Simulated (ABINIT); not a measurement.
# Beyond one shot: NaHO (P2_1/m), part 3 of 3

How far does self-consistency move the gap of NaHO (P2_1/m)?

ABINIT 10.8.3; LDA and many-body steps on it, plane waves. Known limits of the many-body steps: not at the basis limit; coarse k mesh.

So far. Step 10 (evGW, cycle 1): Against G0W0 in ABINIT (4×4×2 mesh, 90 bands, screening to 130.6 eV, Godby-Needs plasmon pole), the gap moves by +1.219 eV. Step 13 (evGW, cycle 2): Against the cycle before, the gap moves by +0.105 eV.

## Step 14: Screening, 4×4×2 mesh, 90 bands, screening to 130.6 eV

This step: RPA screening on LDA, plane waves, norm-conserving pseudopotentials.

File run.abi:

```
acell 3*1.0 Angstrom
rprim 
  3.377892849400 0.000000000000 0.000000000000
  0.000000000000 3.372063600000 0.000000000000
  -1.555168605400 0.000000000000 5.386956247000
ntypat 3
znucl 11 1 8
natom 6
typat 1 1 2 2 3 3
xred 
  0.667027160000 0.250000000000 0.818371550000
  0.332972840000 0.750000000000 0.181628450000
  0.959471820000 0.250000000000 0.419055050000
  0.040528180000 0.750000000000 0.580944950000
  0.146226840000 0.750000000000 0.759474810000
  0.853773160000 0.250000000000 0.240525190000
pp_dirpath "pseudos"
pseudos "Na.upf, H.upf, O.upf"
ecut 38
ngkpt 4 4 2
nshiftk 1
shiftk 0 0 0
kptopt 1
chksymbreak 0
istwfk *1
occopt 1
irdwfk 1
optdriver 3
nband 90
ecuteps 4.8
inclvkb 2
awtr 1
symchi 1
gwcalctyp 10
mbpt_sciss 4.622 eV
nqptdm 1
qptdm 
  0 0 0
indata_prefix "in"
outdata_prefix "out"
tmpdata_prefix "tmp"
```

Command:

```
$ OMP_NUM_THREADS=1 mpirun -n 8 abinit run.abi > log
```

Numbers of over 12 decimals in the logs are rounded to 6 here.

Output:

```text
.Version 10.8.3 of ABINIT. v10.8.2 released Aug 2026.

 Symmetries : space group P2_1/m (# 11); Bravais mP (primitive monocl.)
[... echo of the input left out ...]
== DATASET  1 ==================================================================
-   mpi_nproc: 8, omp_nthreads: 1 (-1 if OMP is not activated)

--- !DatasetInfo
iteration_state: {dtset: 1, }
dimensions: {natom: 6, nkpt: 18, mband: 90, nsppol: 1, nspinor: 1, nspden: 1, mpw: 4656, }
cutoff_energies: {ecut:  38.0, pawecutdg:  -1.0, }
[...]
[... chi0 elements left out ...]
 For q-point:  0.000010 0.000020 0.000030
  dielectric constant =   1.9622
  dielectric constant without local fields =   2.1030

  Average fulfillment of the sum rule on Im[epsilon] for q-point    1 :     54.14  [%]
[... wings left out ...]
== END DATASET(S) ==============================================================
================================================================================

 -outvars: echo values of variables after computation  --------
           etotal      0.0000000000E+00
            nband          90
             nkpt          18
          spgroup          11
 [... the other variables as echoed above ...]

 Calculation completed.
```

Elapsed: 23 s, on 8 MPI ranks of Arm Neoverse N1, shared host; peak memory 2.3 GiB.

Numbers from this step:

```
ε∞ with local fields, on this mesh, along the program's q direction : 1.962
the same without local fields                                       : 2.103
plasma frequency                                                    : 26.82 eV
plane waves in the screening matrix                                 : 201
```

This screening uses the functional's bands under a rigid shift, the mean opening of the cycle before.

## Step 15: Screening, 4×4×2 mesh, 90 bands, screening to 130.6 eV

This step: RPA screening on LDA from quasiparticle energies, plane waves, norm-conserving pseudopotentials.

Edit run.abi of step 14 so:

```diff
@@ -33,7 +33,23 @@
 symchi 1
+irdqps 1
 gwcalctyp 10
-mbpt_sciss 4.622 eV
-nqptdm 1
+nqptdm 17
 qptdm 
-  0 0 0
+  0.2500000000 0.0000000000 0.0000000000
+  0.5000000000 0.0000000000 0.0000000000
+  0.0000000000 0.2500000000 0.0000000000
+  0.2500000000 0.2500000000 0.0000000000
+  0.5000000000 0.2500000000 0.0000000000
+  0.0000000000 0.5000000000 0.0000000000
+  0.2500000000 0.5000000000 0.0000000000
+  0.5000000000 0.5000000000 0.0000000000
+  0.0000000000 0.0000000000 0.5000000000
+  0.2500000000 0.0000000000 0.5000000000
+  0.5000000000 0.0000000000 0.5000000000
+  0.0000000000 0.2500000000 0.5000000000
+  0.2500000000 0.2500000000 0.5000000000
+  0.5000000000 0.2500000000 0.5000000000
+  0.0000000000 0.5000000000 0.5000000000
+  0.2500000000 0.5000000000 0.5000000000
+  0.5000000000 0.5000000000 0.5000000000
 indata_prefix "in"
```

File mrgscr.stdin:

```
2
merged
q0_SCR
out_SCR
1
```

Command:

```
$ OMP_NUM_THREADS=1 mpirun -n 8 abinit run.abi > log; mrgscr < mrgscr.stdin
```

Output:

```text
.Version 10.8.3 of ABINIT. v10.8.2 released Aug 2026.

 Symmetries : space group P2_1/m (# 11); Bravais mP (primitive monocl.)
[... echo of the input left out ...]
== DATASET  1 ==================================================================
-   mpi_nproc: 8, omp_nthreads: 1 (-1 if OMP is not activated)

--- !DatasetInfo
iteration_state: {dtset: 1, }
dimensions: {natom: 6, nkpt: 18, mband: 90, nsppol: 1, nspinor: 1, nspden: 1, mpw: 4656, }
cutoff_energies: {ecut:  38.0, pawecutdg:  -1.0, }
[...]
q-point number  1        q = ( 0.250000, 0.000000, 0.000000) [r.l.u.]
--------------------------------------------------------------------------------
[... chi0 elements left out ...]
  Average fulfillment of the sum rule on Im[epsilon] for q-point    2 :     60.81  [%]

--------------------------------------------------------------------------------
  q-point number  2        q = ( 0.500000, 0.000000, 0.000000) [r.l.u.]
--------------------------------------------------------------------------------
[... chi0 elements left out ...]
  Average fulfillment of the sum rule on Im[epsilon] for q-point    3 :     55.13  [%]

 [... 15 further q-points ...]
```

It took 1.7 min on 8 MPI ranks; peak memory 2 GiB; 14 min of CPU time.

This step gave:

| Property | Result |
| --- | --- |
| plasma frequency | 26.82 eV |
| plane waves in the screening matrix | 201 |

This screening reads the quasiparticle levels of the cycle before.

## Step 16: evGW, cycle 3

This step: evGW on LDA, plane waves, norm-conserving pseudopotentials.

Edit run.abi of step 15 so:

```diff
@@ -27,12 +27,10 @@
 irdwfk 1
-optdriver 3
+optdriver 4
 nband 90
-ecuteps 4.8
-inclvkb 2
-awtr 1
-symchi 1
-irdqps 1
 gwcalctyp 10
-nqptdm 17
-qptdm 
+ecutsigx 38
+symsigma 1
+nkptgw 18
+kptgw 
+  0.0000000000 0.0000000000 0.0000000000
   0.2500000000 0.0000000000 0.0000000000
@@ -54,2 +52,25 @@
   0.5000000000 0.5000000000 0.5000000000
+bdgw 
+  11 20
+  11 20
+  11 20
+  11 20
+  11 20
+  11 20
+  11 20
+  11 20
+  11 20
+  11 20
+  11 20
+  11 20
+  11 20
+  11 20
+  11 20
+  11 20
+  11 20
+  11 20
+ecuteps 4.8
+irdscr 1
+ppmodel 1
+irdqps 1
 indata_prefix "in"
```

Command:

```
$ OMP_NUM_THREADS=1 mpirun -n 8 abinit run.abi > log
```

Output:

```text
.Version 10.8.3 of ABINIT. v10.8.2 released Aug 2026.

 Symmetries : space group P2_1/m (# 11); Bravais mP (primitive monocl.)
[... echo of the input left out ...]
== DATASET  1 ==================================================================
-   mpi_nproc: 8, omp_nthreads: 1 (-1 if OMP is not activated)

--- !DatasetInfo
iteration_state: {dtset: 1, }
dimensions: {natom: 6, nkpt: 18, mband: 90, nsppol: 1, nspinor: 1, nspden: 1, mpw: 4656, }
cutoff_energies: {ecut:  38.0, pawecutdg:  -1.0, }
[...]
.  kptgw no:  3; Maximum DeltaE = (  -0.009  -0.000) for band index:  1
[...]
.  kptgw no: 17; Maximum DeltaE = (  -0.008  -0.000) for band index:  1
.  kptgw no: 18; Maximum DeltaE = (  -0.008   0.000) for band index:  1

== END DATASET(S) ==============================================================
================================================================================

 -outvars: echo values of variables after computation  --------
           etotal      0.0000000000E+00
            nband          90
             nkpt          18
          spgroup          11
 [... the other variables as echoed above ...]

 Calculation completed.
```

It took 3.7 min on 8 MPI ranks; peak memory 3.2 GiB.

Numbers from this step:

```
quasiparticle gap on the mesh                         : 7.155 eV
gap of the density functional on the mesh             : 2.933 eV
k of the valence top                                  : 0, 0, 0
k of the conduction bottom                            : 0, 0, 0
least direct quasiparticle gap on the computed points : 7.155 eV
```

Against the cycle before, the gap moves by +0.012 eV.

## Step 17: Screening, 4×4×2 mesh, 90 bands, screening to 130.6 eV

This step: RPA screening on LDA, plane waves, norm-conserving pseudopotentials.

File run.abi:

```
acell 3*1.0 Angstrom
rprim 
  3.377892849400 0.000000000000 0.000000000000
  0.000000000000 3.372063600000 0.000000000000
  -1.555168605400 0.000000000000 5.386956247000
ntypat 3
znucl 11 1 8
natom 6
typat 1 1 2 2 3 3
xred 
  0.667027160000 0.250000000000 0.818371550000
  0.332972840000 0.750000000000 0.181628450000
  0.959471820000 0.250000000000 0.419055050000
  0.040528180000 0.750000000000 0.580944950000
  0.146226840000 0.750000000000 0.759474810000
  0.853773160000 0.250000000000 0.240525190000
pp_dirpath "pseudos"
pseudos "Na.upf, H.upf, O.upf"
ecut 38
ngkpt 4 4 2
nshiftk 1
shiftk 0 0 0
kptopt 1
chksymbreak 0
istwfk *1
occopt 1
irdwfk 1
optdriver 3
nband 90
ecuteps 4.8
inclvkb 2
awtr 1
symchi 1
gwcalctyp 10
mbpt_sciss 4.635 eV
nqptdm 1
qptdm 
  0 0 0
indata_prefix "in"
outdata_prefix "out"
tmpdata_prefix "tmp"
```

Output:

```text
.Version 10.8.3 of ABINIT. v10.8.2 released Aug 2026.

 Symmetries : space group P2_1/m (# 11); Bravais mP (primitive monocl.)
[... echo of the input left out ...]
== DATASET  1 ==================================================================
-   mpi_nproc: 8, omp_nthreads: 1 (-1 if OMP is not activated)

--- !DatasetInfo
iteration_state: {dtset: 1, }
dimensions: {natom: 6, nkpt: 18, mband: 90, nsppol: 1, nspinor: 1, nspden: 1, mpw: 4656, }
cutoff_energies: {ecut:  38.0, pawecutdg:  -1.0, }
[...]
[... chi0 elements left out ...]
 For q-point:  0.000010 0.000020 0.000030
  dielectric constant =   1.9615
  dielectric constant without local fields =   2.1021

  Average fulfillment of the sum rule on Im[epsilon] for q-point    1 :     54.16  [%]
[... wings left out ...]
== END DATASET(S) ==============================================================
================================================================================

 -outvars: echo values of variables after computation  --------
           etotal      0.0000000000E+00
            nband          90
             nkpt          18
          spgroup          11
 [... the other variables as echoed above ...]

 Calculation completed.
```

Wall time 19 s (8 MPI ranks); peak memory 2.4 GiB; 2.5 min of CPU time.

Numbers from this step:

```
ε∞ with local fields, on this mesh, along the program's q direction : 1.962
the same without local fields                                       : 2.102
plasma frequency                                                    : 26.82 eV
plane waves in the screening matrix                                 : 201
```

This screening uses the functional's bands under a rigid shift, the mean opening of the cycle before.

## Step 18: Screening, 4×4×2 mesh, 90 bands, screening to 130.6 eV

This step: RPA screening on LDA from quasiparticle energies, plane waves, norm-conserving pseudopotentials.

Edit run.abi of step 17 so:

```diff
@@ -33,7 +33,23 @@
 symchi 1
+irdqps 1
 gwcalctyp 10
-mbpt_sciss 4.635 eV
-nqptdm 1
+nqptdm 17
 qptdm 
-  0 0 0
+  0.2500000000 0.0000000000 0.0000000000
+  0.5000000000 0.0000000000 0.0000000000
+  0.0000000000 0.2500000000 0.0000000000
+  0.2500000000 0.2500000000 0.0000000000
+  0.5000000000 0.2500000000 0.0000000000
+  0.0000000000 0.5000000000 0.0000000000
+  0.2500000000 0.5000000000 0.0000000000
+  0.5000000000 0.5000000000 0.0000000000
+  0.0000000000 0.0000000000 0.5000000000
+  0.2500000000 0.0000000000 0.5000000000
+  0.5000000000 0.0000000000 0.5000000000
+  0.0000000000 0.2500000000 0.5000000000
+  0.2500000000 0.2500000000 0.5000000000
+  0.5000000000 0.2500000000 0.5000000000
+  0.0000000000 0.5000000000 0.5000000000
+  0.2500000000 0.5000000000 0.5000000000
+  0.5000000000 0.5000000000 0.5000000000
 indata_prefix "in"
```

mrgscr.stdin is that of step 15.

Command:

```
$ OMP_NUM_THREADS=1 mpirun -n 8 abinit run.abi > log; mrgscr < mrgscr.stdin
```

Output:

```text
.Version 10.8.3 of ABINIT. v10.8.2 released Aug 2026.

 Symmetries : space group P2_1/m (# 11); Bravais mP (primitive monocl.)
[... echo of the input left out ...]
== DATASET  1 ==================================================================
-   mpi_nproc: 8, omp_nthreads: 1 (-1 if OMP is not activated)

--- !DatasetInfo
iteration_state: {dtset: 1, }
dimensions: {natom: 6, nkpt: 18, mband: 90, nsppol: 1, nspinor: 1, nspden: 1, mpw: 4656, }
cutoff_energies: {ecut:  38.0, pawecutdg:  -1.0, }
[...]
q-point number  1        q = ( 0.250000, 0.000000, 0.000000) [r.l.u.]
--------------------------------------------------------------------------------
[... chi0 elements left out ...]
  Average fulfillment of the sum rule on Im[epsilon] for q-point    2 :     60.83  [%]

--------------------------------------------------------------------------------
  q-point number  2        q = ( 0.500000, 0.000000, 0.000000) [r.l.u.]
--------------------------------------------------------------------------------
[... chi0 elements left out ...]
  Average fulfillment of the sum rule on Im[epsilon] for q-point    3 :     55.14  [%]

 [... 15 further q-points ...]
```

Wall time 90 s (8 MPI ranks); peak memory 2 GiB.

This step gave:

| Quantity | Value |
| --- | --- |
| plasma frequency | 26.82 eV |
| plane waves in the screening matrix | 201 |

This screening reads the quasiparticle levels of the cycle before.

## Step 19: evGW, cycle 4

This step: evGW on LDA, plane waves, norm-conserving pseudopotentials.

Edit run.abi of step 18 so:

```diff
@@ -27,12 +27,10 @@
 irdwfk 1
-optdriver 3
+optdriver 4
 nband 90
-ecuteps 4.8
-inclvkb 2
-awtr 1
-symchi 1
-irdqps 1
 gwcalctyp 10
-nqptdm 17
-qptdm 
+ecutsigx 38
+symsigma 1
+nkptgw 18
+kptgw 
+  0.0000000000 0.0000000000 0.0000000000
   0.2500000000 0.0000000000 0.0000000000
@@ -54,2 +52,25 @@
   0.5000000000 0.5000000000 0.5000000000
+bdgw 
+  11 20
+  11 20
+  11 20
+  11 20
+  11 20
+  11 20
+  11 20
+  11 20
+  11 20
+  11 20
+  11 20
+  11 20
+  11 20
+  11 20
+  11 20
+  11 20
+  11 20
+  11 20
+ecuteps 4.8
+irdscr 1
+ppmodel 1
+irdqps 1
 indata_prefix "in"
```

Command:

```
$ OMP_NUM_THREADS=1 mpirun -n 8 abinit run.abi > log
```

Output:

```text
.Version 10.8.3 of ABINIT. v10.8.2 released Aug 2026.

 Symmetries : space group P2_1/m (# 11); Bravais mP (primitive monocl.)
[... echo of the input left out ...]
== DATASET  1 ==================================================================
-   mpi_nproc: 8, omp_nthreads: 1 (-1 if OMP is not activated)

--- !DatasetInfo
iteration_state: {dtset: 1, }
dimensions: {natom: 6, nkpt: 18, mband: 90, nsppol: 1, nspinor: 1, nspden: 1, mpw: 4656, }
cutoff_energies: {ecut:  38.0, pawecutdg:  -1.0, }
[...]
.  kptgw no:  3; Maximum DeltaE = (  -0.001  -0.000) for band index:  1
[...]
.  kptgw no: 17; Maximum DeltaE = (  -0.001   0.000) for band index:  3
.  kptgw no: 18; Maximum DeltaE = (  -0.001   0.000) for band index:  3

== END DATASET(S) ==============================================================
================================================================================

 -outvars: echo values of variables after computation  --------
           etotal      0.0000000000E+00
            nband          90
             nkpt          18
          spgroup          11
 [... the other variables as echoed above ...]

 Calculation completed.
```

The job ended after 3.8 min (8 MPI ranks; peak memory 3.2 GiB; 30 min of CPU time).

Numbers from this step:

- quasiparticle gap on the mesh: 7.156 eV
- gap of the density functional on the mesh: 2.933 eV
- k of the valence top: 0, 0, 0
- k of the conduction bottom: 0, 0, 0
- least direct quasiparticle gap on the computed points: 7.156 eV

Against the cycle before, the gap moves by +0.001 eV.

## Step 20: Side by side

Times are wall times on 8 MPI ranks of Arm Neoverse N1, shared host, good to a factor of about two. A run's time includes the screening step that it read.

| run | mesh | bands | screening cutoff (eV) | DFT gap (eV) | gap on the mesh (eV) | direct (eV) | ε∞ used | time |
| --- | --- | --- | --- | --- | --- | --- | --- | --- |
| G0W0 | 4×4×2 | 90 | 130.6 | 2.933 | 5.819 | 5.819 | 2.39 | 2 min |
| evGW0, cycle 1 | 4×4×2 | 90 | 130.6 | 2.933 | 6.406 | 6.406 | 2.39 | 5.8 min |
| evGW0, cycle 2 | 4×4×2 | 90 | 130.6 | 2.933 | 6.274 | 6.274 | 2.39 | 5.5 min |
| evGW0, cycle 3 | 4×4×2 | 90 | 130.6 | 2.933 | 6.272 | 6.272 | 2.39 | 5.5 min |
| evGW, cycle 1 | 4×4×2 | 90 | 130.6 | 2.933 | 7.038 | 7.038 | 2.02 | 5.5 min |
| evGW, cycle 2 | 4×4×2 | 90 | 130.6 | 2.933 | 7.143 | 7.143 | 1.97 | 5.2 min |
| evGW, cycle 3 | 4×4×2 | 90 | 130.6 | 2.933 | 7.155 | 7.155 | 1.96 | 5.8 min |
| evGW, cycle 4 | 4×4×2 | 90 | 130.6 | 2.933 | 7.156 | 7.156 | 1.96 | 5.6 min |

## Step 21: What came out

| Property | Result |
| --- | --- |
| G0W0 | 5.819 eV |
| evGW0, cycle 1 | 6.406 eV |
| evGW0, cycle 2 | 6.274 eV |
| evGW0, cycle 3 | 6.272 eV |
| evGW, cycle 1 | 7.038 eV |
| evGW, cycle 2 | 7.143 eV |
| evGW, cycle 3 | 7.155 eV |
| evGW, cycle 4 | 7.156 eV |
| known limits | not at the basis limit; coarse k mesh |

**Reading.** Only the bands that the input lists are updated; the others, empty or deep, keep the functional's energies or take a rigid shift. The evGW loop starts from the last levels of evGW0, so its cycles and time come on top of those. evGW0 ends at 6.27 eV, +0.45 eV from G0W0, after 3 cycles that took 11 min beside the first screening; the last moved the gap by 0.002 eV. evGW ends at 7.16 eV, +1.34 eV from G0W0, after 4 cycles that took 22 min beside the first screening; the last moved the gap by 0.001 eV. The first cycle of evGW0 takes the full correction, without the factor Z, so it overshoots the one-shot value. Bands and cutoff are finite, so the gap is not at the basis limit. The miss can reach some tenths of an eV and take either sign; the mesh is an error of its own. The 4×4×2 mesh is coarse for this cell, which bears on the long-range parts of exchange and screening. In the updated screening the q = 0 part is built from Kohn-Sham bands under a rigid shift, the other q from the quasiparticle levels.

[Paths, hosts, dates, memory and timing lines, banners, echoed tables and standing remarks are left out of the program output.]

[Logs are printed without paths, hosts, clocks, repeated set-up lines and the standing remarks that a program may print on its own settings, such as how far it seeks lower states.]

[Runs of the session that timed out or met a known fault of the program may be left out.]

[Hosts, paths, dates, database ids (printed as entryN), source tags and the programs' standing remarks are cut or masked in the printed files.]

[G0W0 gaps are taken among the corrected bands and points alone; a level outside them can change the order at an edge.]

[Where the unnamed code stands beside ABINIT at settings called matched, ABINIT's density can come from a denser mesh and the files from another edition; pairs whose starting gaps differed by over 0.03 eV were left out, so agreement reads better than it is.]
